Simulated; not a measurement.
# The valence band of GaCo as photoemission sees it, part 4 of 4

Aim: the valence spectrum of GaCo from He I to hard X-rays, and which orbitals make each feature.

DFT, PBEsol, plane-wave PAW, default files, scalar-relativistic (the session's first sound run).

So far. Step 3 (With spin–orbit coupling): No moment survives the cycle: this start ends non-magnetic. Step 6 (Norm-conserving files): The starting moments have collapsed: the run ends non-magnetic.

## Step 7: Another try

In this try the input is made faulty on purpose, to show what that does.

This step: DFT, PBEsol, plane-wave PAW, default files, scalar-relativistic; changed: hamiltonian.hubbard = {"sites": [{"species": "Co", "l": "d", "u_eff": -5.0}]}, scf.max_iter = 50.

input.yaml

```yaml
crystal:
  lattice:
    - [2.878, 0.0, 0.0]
    - [0.0, 2.878, 0.0]
    - [0.0, 0.0, 2.878]
  atoms:
    - { symbol: Ga, position: [0.5, 0.5, 0.5] }
    - { symbol: Co, position: [0.0, 0.0, 0.0], spin: 2.0 }
magnetization:
  spin_polarized: true
kpoints:
  mp_grid: { grid: [14, 14, 14] }
scf:
  occupations: { method: fermi_dirac, width: 0.05 }
  n_extra_bands: 8
  max_iter: 50
hamiltonian:
  xc: pbesol
  pseudopotentials: { kind: paw }
  hubbard: { sites: [{ species: Co, l: d, u_eff: -5.0 }] }
output:
  forces: true
  stress: true
  dos:
    projected: true
    de: 0.05
    e_range: [-30, 12]
    nscf_kmesh: { grid: [22, 22, 22] }
```

Command:

```sh
$ dft run input.yaml --threads 2 --pin off --max-ram 4096MiB --backend cpu --events-out ev --progress --plain --runs-dir out
```

Numbers of over 12 decimals in the logs are rounded to 6 here.

Output:

```text
Ga: projections on atomic orbitals take those of the free atom [Ar] 3d10 4s2 4p1, of charge +0.00 (hamiltonian.pseudopotentials.projection_atoms); the dataset's partial waves leave at most 1.1e-6 of an orbital's norm unspanned inside its sphere
Co: projections on atomic orbitals take those of the free atom [Ne] 3s2 3p6 3d7 4s2, of charge +0.00 (hamiltonian.pseudopotentials.projection_atoms); the dataset's partial waves leave at most 1.4e-6 of an orbital's norm unspanned inside its sphere
[...]
Crystal: 2 atoms, lattice volume = 23.838 Å³
Basis set: ecut = 420 eV, 461 PW (Γ), exchange–correlation on 40×40×40 points (8 copies of the dense FFT grid, shifted against one another)
Bands: 23, of which v1, the nominal top of the filled ones, is band 15 counted from 1 (14 counted from 0)
Symmetry: 48 space group operations
[...]
k-points: 120 of 2744
[...]
Starting moments: Σ|m| = 2 μB on 1 of 2 sites
[...]
SCF iter   1: F=—  HF=-8841.594843 eV  |F-HF|=—  |Δ(HF+E_count)|=         —  Δρ=2.09e-1 (↑1.62e-1 ↓2.09e-1)  dr2=1.43e0  dr2_m=7.37e0  M=-0.026 μB ∫|m|=0.080 μB  β_m=0.30  ethr=3.10e-3  ⟨swp⟩=5.6  Hψ=24969  notcnv=0  defer=5
[...]
SCF iter  17: F=-8840.803794 eV  HF=-8840.803794 eV  |F-HF|=1.82e-12  |Δ(HF+E_count)|=  3.27e-11  Δρ=6.20e-8 (↑6.20e-8 ↓4.75e-8)  dr2=1.84e-13  dr2_m=5.85e-13  M=-0.000 μB ∫|m|=0.000 μB  ethr=1.00e-12  ⟨swp⟩=1.0  Hψ=11559  notcnv=0
SCF 1 converged in 17 iterations: F = -8840.803794 eV  dr2 = 1.84e-13
[...]
SCF converged after 17 iterations
Magnetization: -0.0000 μB (15.0000 up, 15.0000 down)
Absolute magnetization: 0.0000 μB (∫|ρ↑−ρ↓|, with the PAW one-centre terms)
[...]
Per-site moments (μB) at R_I (Å): [(-2.999785355659463e-8, 1.028124), (7.026455840089667e-8, 1.028124)]
Free energy (F): -8840.803794 eV
[...]
Internal energy: -8840.789733 eV  (E = F + TS)
E sigma→0 (E₀):  -8840.796763 eV
Entropy (-TS):   -0.014061 eV (-7.031 meV/atom)
Fermi energy:    17.114729 eV
[...]
--- Stress (GPa, compression-positive) ---
       -3.318751       0.000000       0.000000
        0.000000      -3.318751       0.000000
        0.000000       0.000000      -3.318751
  P = ⅓ Tr σ = -3.3188 GPa (-33.188 kbar)
--- Band table (eV; the first three rows and the last of 240) ---
  k-point 0 ↑: bands = [... 11 lower, 14.7314, 16.8088, 16.8088, 16.8088, 21.9172, 21.9172, 21.9172, 27.6214, ... 4 higher]
  k-point 1 ↑: bands = [... 11 lower, 14.7410, 16.7409, 16.7409, 16.8090, 21.1621, 22.0916, 22.0916, 27.6444, ... 4 higher]
  k-point 2 ↑: bands = [... 11 lower, 14.7682, 16.5660, 16.5660, 16.8097, 19.6921, 22.5860, 22.5860, 27.7136, ... 4 higher]
  k-point 119 ↓: bands = [... 11 lower, 13.3172, 16.9304, 16.9304, 17.5483, 20.4594, 20.4594, 20.4594, 21.7085, ... 4 higher]
Occupation matrices written to <dir>
```

Elapsed: 13 s, on 2 threads of Arm Neoverse V2, shared host; peak memory 0.48 GiB; 25 s of CPU time.

Residual by cycle:

cycle, log10 residual and a bar from the least value:
```
        1        0.2 ##############################
        2       -0.4 #############################
        4       -2.4 ########################
        5       -2.2 ########################
        7       -3.3 ######################
        8       -2.9 #######################
       10       -4.8 ##################
       11       -4.8 ###################
       13       -6.4 ###############
       14       -7.7 ############
       16      -11.1 ####
       17      -12.7
```

The run finished. A setting was moved off its sound value on purpose, so it serves as a test and not as the result.

The fault put into the input: an enormous or negative U (hamiltonian.hubbard).

The two runs compared:

| quantity | this run | sound run | difference |
| --- | --- | --- | --- |
| smearing term TS (eV) | 0.014061 | 0.011290 | 0.00277 |
| Fermi energy (eV) | 17.115 | 16.745 | 0.369 |
| gap by band count (eV) | -1.3730 | -1.4905 | 0.117 |
| magnetization (μB) | -2.644e-8 | 1.556e-6 | -1.6e-6 |
| absolute magnetization (μB) | 2.377e-7 | 1.856e-6 | -1.6e-6 |
| pressure (GPa) | -3.3188 | -7.2793 | 3.96 |
| share of occupied states in no projected shell (of the occupied states in the window) | 0.0054 | 0.0057 | -3.0e-4 |
| DOS at the Fermi level (states/eV/cell) | 1.5076 | 0.9867 | 0.521 |

One result that differs is the pressure, -3.32 GPa against -7.28 GPa.

## Step 8: Other settings

This step: DFT, PBEsol, plane-wave PAW, default files, scalar-relativistic; changed: scf.mixing.algorithm = "anderson", scf.mixing.beta = 0.2, scf.mixing.ndim = 2, basis.ecutwfc = "500 eV".

Some settings are changed to see whether the read-outs move.

input.yaml, the sections that differ from step 7:

```yaml
scf:
  occupations: { method: fermi_dirac, width: 0.05 }
  n_extra_bands: 8
  mixing: { algorithm: anderson, beta: 0.2, ndim: 2 }
hamiltonian:
  xc: pbesol
  pseudopotentials: { kind: paw }
basis:
  ecutwfc: "500 eV"
# crystal, magnetization, kpoints, output: as in step 7
```

Output:

```text
[...]
Crystal: 2 atoms, lattice volume = 23.838 Å³
Basis set: ecut = 500 eV, 619 PW (Γ), exchange–correlation on 48×48×48 points (8 copies of the dense FFT grid, shifted against one another)
Bands: 23, of which v1, the nominal top of the filled ones, is band 15 counted from 1 (14 counted from 0)
Symmetry: 48 space group operations
[...]
k-points: 120 of 2744
[...]
Starting moments: Σ|m| = 2 μB on 1 of 2 sites
[...]
SCF iter   1: F=—  HF=-8835.880920 eV  |F-HF|=—  |Δ(HF+E_count)|=         —  Δρ=1.74e-1 (↑1.74e-1 ↓1.13e-1)  dr2=8.84e-1  dr2_m=4.33e0  M=0.376 μB ∫|m|=0.509 μB  β_m=0.25  ethr=2.95e-3  ⟨swp⟩=1.0  Hψ=33282  notcnv=0
[...]
spin=Collinear: Kerker preconditioning applied to the charge; magnetization (m = ρ↑ − ρ↓) channel mixes plain (no charge-response kernel on spin).
SCF iter   2: F=—  HF=-8835.693567 eV  |F-HF|=—  |Δ(HF+E_count)|=   1.87e-1  Δρ=1.20e-1 (↑1.20e-1 ↓1.08e-1)  dr2=3.40e-1  dr2_m=2.76e0  M=0.323 μB ∫|m|=0.444 μB  β_m=0.26  ethr=2.95e-3  ⟨swp⟩=2.0  Hψ=7373  notcnv=0  κ⁻¹=1.0e0(r=1)
[...]
SCF iter  48: F=-8836.843710 eV  HF=-8836.843710 eV  |F-HF|=3.64e-12  |Δ(HF+E_count)|=  1.82e-12  Δρ=4.23e-7 (↑3.39e-7 ↓4.23e-7)  dr2=1.10e-11  dr2_m=2.98e-11  M=0.000 μB ∫|m|=0.000 μB  ethr=1.00e-12  ⟨swp⟩=1.0  Hψ=12000  notcnv=0
SCF 1 converged in 48 iterations: F = -8836.843710 eV  dr2 = 1.10e-11
[...]
SCF converged after 48 iterations
Magnetization: 0.0000 μB (15.0000 up, 15.0000 down)
Absolute magnetization: 0.0000 μB (∫|ρ↑−ρ↓|, with the PAW one-centre terms)
[...]
Per-site moments (μB) at R_I (Å): [(-8.182745549953043e-8, 1.028124), (3.201876352065082e-6, 1.028124)]
Free energy (F): -8836.843710 eV
[...]
Internal energy: -8836.832420 eV  (E = F + TS)
E sigma→0 (E₀):  -8836.838065 eV
Entropy (-TS):   -0.011290 eV (-5.645 meV/atom)
Fermi energy:    16.744079 eV
[...]
--- Stress (GPa, compression-positive) ---
       -7.286534       0.000000       0.000000
        0.000000      -7.286534       0.000000
        0.000000       0.000000      -7.286534
  P = ⅓ Tr σ = -7.2865 GPa (-72.865 kbar)
--- Band table (eV; the first three rows and the last of 240) ---
  k-point 0 ↑: bands = [... 11 lower, 14.1655, 16.0220, 16.0220, 16.0220, 21.8797, 21.8797, 21.8797, 27.7299, ... 4 higher]
  k-point 1 ↑: bands = [... 11 lower, 14.1762, 15.9553, 15.9553, 16.0223, 21.1388, 22.0522, 22.0522, 27.7465, ... 4 higher]
  k-point 2 ↑: bands = [... 11 lower, 14.2065, 15.7810, 15.7810, 16.0231, 19.6718, 22.5437, 22.5437, 27.7963, ... 4 higher]
  k-point 119 ↓: bands = [... 11 lower, 12.6282, 16.5277, 16.5277, 17.3558, 20.5322, 20.5322, 20.5322, 21.5375, ... 4 higher]
```

The job ended after 28 s (2 threads; peak memory 0.46 GiB).

Numbers from this step:

```yaml
free_energy: -8836.8437 eV
energy_at_zero_smearing: -8836.8381 eV
smearing_term_ts: 0.01129 eV
fermi_energy: 16.74 eV
pressure: -7.287 GPa
share_of_occupied_states_in_no_projected_shell: 0.0057 of the occupied states in the window
dos_at_the_fermi_level: 0.9866 states/eV/cell
```

The DOS has structure finer than the step of the table below, so its rows give means over 1 eV, whole bins alone (the curve runs from -16.6 to 11.9 eV). Peaks (eV: height): total -14.9: 36.1, -1.1: 6.38; Co 3d -2.6: 2.58, -1.1: 6.07, 0.1: 2.45; Ga 4p -3.8: 0.738, -3.1: 0.576, 0.1: 0.351, 5.4: 0.418; Ga 4s -14.9: 0.0389, -8.0: 0.265, 1.0: 0.120, 2.6: 0.317; Co 4s 0.1: 0.0843, 3.8: 0.152, 7.8: 0.133, 11.7: 0.117.

* holds the states left over by the projection beside any projected weight of its own. DOS against E, zero at the Fermi level; means over each step; values in states/eV/cell:

| E (eV) | total | Co 3d | Ga 4p | Ga 4s | Co 4s | Co 4p* | Ga 3d |
| --- | --- | --- | --- | --- | --- | --- | --- |
| -16 | 0 | 0 | 0 | 0 | 0 | 0 | 0 |
| -15 | 9.99 | 0.0239 | 0.0191 | 0.0102 | 0.0165 | 0.00107 | 9.91 |
| -14 | 0.0119 | 0 | 3.8e-6 | 0 | 0 | 0 | 0.0119 |
| -13 | 0 | 0 | 0 | 0 | 0 | 0 | 0 |
| -12 | 0.0485 | 1.9e-5 | 0.00571 | 0.0221 | 0.0205 | 1.8e-4 | 0 |
| -11 | 0.163 | 5.4e-4 | 0.0414 | 0.0692 | 0.0501 | 0.00101 | 5.1e-4 |
| -10 | 0.236 | 0.00292 | 0.0793 | 0.100 | 0.0507 | 0.00200 | 0.00147 |
| -9 | 0.312 | 0.00972 | 0.111 | 0.141 | 0.0449 | 0.00327 | 0.00271 |
| -8 | 0.438 | 0.0298 | 0.136 | 0.229 | 0.0320 | 0.00555 | 0.00475 |
| -7 | 0.435 | 0.0733 | 0.132 | 0.205 | 0.0163 | 0.00469 | 0.00385 |
| -6 | 0.443 | 0.115 | 0.157 | 0.138 | 0.0265 | 0.00337 | 0.00309 |
| -5 | 0.439 | 0.116 | 0.213 | 0.0623 | 0.0397 | 0.00483 | 0.00305 |
| -4 | 1.12 | 0.492 | 0.493 | 0.0594 | 0.0563 | 0.0126 | 0.00595 |
| -3 | 1.67 | 1.09 | 0.502 | 0.0310 | 0.0109 | 0.0250 | 0.00909 |
| -2 | 2.49 | 2.26 | 0.154 | 0.00420 | 0.0299 | 0.0363 | 0.00704 |
| -1 | 3.84 | 3.58 | 0.153 | 0.00661 | 0.0327 | 0.0470 | 0.0141 |
| 0 | 1.20 | 0.956 | 0.173 | 0.0201 | 0.0305 | 0.0190 | 0.00223 |
| 1 | 0.738 | 0.395 | 0.221 | 0.0701 | 0.0223 | 0.0274 | 0.00188 |
| 2 | 0.493 | 0.161 | 0.169 | 0.115 | 0.0149 | 0.0325 | 0.00103 |
| 3 | 0.812 | 0.217 | 0.205 | 0.253 | 0.0893 | 0.0462 | 0.00182 |
| 4 | 0.784 | 0.124 | 0.269 | 0.144 | 0.143 | 0.102 | 0.00229 |
| 5 | 0.749 | 0.0872 | 0.360 | 0.0958 | 0.113 | 0.0916 | 0.00176 |
| 6 | 0.758 | 0.0710 | 0.412 | 0.0594 | 0.105 | 0.109 | 0.00147 |
| 7 | 0.745 | 0.0529 | 0.396 | 0.0363 | 0.122 | 0.137 | 0.00122 |
| 8 | 0.715 | 0.0365 | 0.355 | 0.0230 | 0.127 | 0.172 | 9.3e-4 |
| 9 | 0.669 | 0.0245 | 0.298 | 0.0153 | 0.114 | 0.216 | 6.2e-4 |
| 10 | 0.660 | 0.0176 | 0.266 | 0.00913 | 0.0988 | 0.268 | 4.1e-4 |
| 11 | 0.628 | 0.0102 | 0.155 | 0.00510 | 0.0860 | 0.371 | 3.0e-4 |

Maxima picked by a test of local sharpness, so broad peaks and shoulders can be missing; peaks within 0.45 eV of a curve's cut are left out. Valence peaks, by row:

```
photon energy (eV)  binding energy (eV)  height (% of the maximum within 13 eV)  main shell  its share (%)
              21.2                  3.7                                   36.02       Ga 4p          58.51
              21.2                 2.55                                   53.35       Co 3d          71.51
              21.2                  1.1                                     100       Co 3d          92.51
               150                 14.9                                   189.1       Ga 3d          99.76
               150                 2.45                                   42.71       Co 3d          98.31
               150                  1.1                                     100       Co 3d          99.12
               400                 14.9                                   324.2       Ga 3d          99.84
               400                 2.45                                   43.25       Co 3d          96.23
               400                  1.1                                     100       Co 3d          98.24
              1487                 14.9                                   447.6       Ga 3d          99.73
              1487                  3.7                                   26.15       Co 3d          56.76
              1487                  2.5                                   46.43       Co 3d          85.93
              1487                  1.1                                     100       Co 3d          94.69
              9252                 14.9                                   136.3       Ga 3d          94.98
              9252                  7.8                                     100       Ga 4s          89.26
              9252                 3.85                                   55.73       Ga 4s          46.42
              9252                 1.25                                   40.51       Co 3d           51.1
```

Spectra as before, but with a recipe of its own (widths, and in some runs the light), which changes peak heights and what is resolved: Gaussian 0.35 eV, Lorentzian 0.1 eV plus 0.05 times the binding energy, linear light, analyser at 0°, Fermi edge at 300 K; some photon energies differ too.

Side by side:

| quantity | this run | base run | difference |
| --- | --- | --- | --- |
| DOS at the Fermi level (states/eV/cell) | 0.9866 | 0.9867 | -1.0e-4 |

The free energy moves by 1.6 meV an atom against the base run, the DOS at the Fermi level from 0.99 to 0.99 states/eV.

## Step 9: Results

| Quantity | Value |
| --- | --- |
| least gap on the mesh and the path | under 0.05 eV or none |
| strongest listed peak within 13 eV of the zero, at 1486.7 eV | 1.2 eV binding, mostly Co 3d |
| strongest listed peak within 13 eV of the zero, at 21.2 eV | 1.2 eV binding, mostly Co 3d |
| Co 3d centre of the filled part | -1.96 eV (8.1 states an atom) |
| PBEsol (12 s on 2 threads) | no clear gap, highest Al Kα peak within 13 eV at 1.2 eV (Co 3d) |
| spin–orbit (3.3 min on 2 threads) | no clear gap, highest Al Kα peak within 13 eV at 1.1 eV (Co 3d) |
| r²SCAN (30 s on 2 threads) | no clear gap, highest Al Kα peak within 13 eV at 1.1 eV (Co 3d) |
| without spin (5.5 s on 2 threads) | no clear gap, highest Al Kα peak within 13 eV at 1.1 eV (Co 3d) |
| norm-conserving files (56 s on 2 threads) | no clear gap, highest Al Kα peak within 13 eV at 1.1 eV (Co 3d) |
| other settings (28 s on 2 threads) | no clear gap, highest Al Kα peak within 13 eV at 1.1 eV (Co 3d) |

What this shows: GaCo is without a gap at the base level, and its valence spectrum changes with photon energy as the shells' cross sections do. At 21.2 eV the valence spectrum has its highest listed peak within 10.8 eV at 1.2 eV (Co 3d). At 1486.7 eV the valence spectrum has its highest listed peak within 13 eV at 1.2 eV (Co 3d), and the deeper Ga 3d line at 14.9 eV is higher still (without the spin–orbit splitting that a measurement shows). The shell named is the one with most of the intensity, cross sections included, not always the one with most states there. In the main run, from 1486.7 eV towards hard X-rays the Ga 4s share grows by 32 points, as its cross section falls more slowly with photon energy than those of the shells it gains on. At 21.2 eV the area is led by Co 3d (86 %), at 8047.8 eV by Ga 3d (39 %), a shell that the model's window at 21.2 eV leaves out. Kohn–Sham levels aren't quasiparticle energies, so peak positions are approximate. Semilocal functionals underbind filled localised shells, so the Ga 3d peak should lie deeper in a measurement, and spin–orbit coupling splits d and f lines of heavy atoms. Each run has its own recipe for the spectra (widths, photon energies, in some runs the light), so peak heights and places can differ between runs for that reason too. The step 'r2scan' ends with a net moment of 0.44 μB a cell where the main run has none. Runs of this task that aren't shown: a run on the same cell and settings as one shown.

[Logs are printed without paths, hosts, clocks, repeated set-up lines and the standing remarks that a program may print on its own settings, such as how far it seeks lower states.]

[Hosts, paths, dates, database ids (printed as entryN), source tags and the programs' standing remarks are cut or masked in the printed files.]

[Maps of the electrostatic potential energy from the program leave out the sawtooth potential of an applied field or a dipole correction, so their vacuum need not be flat; work functions include it.]

[Peak lists hold at most the 14 tallest peaks of each spectrum; further lines can be left out.]
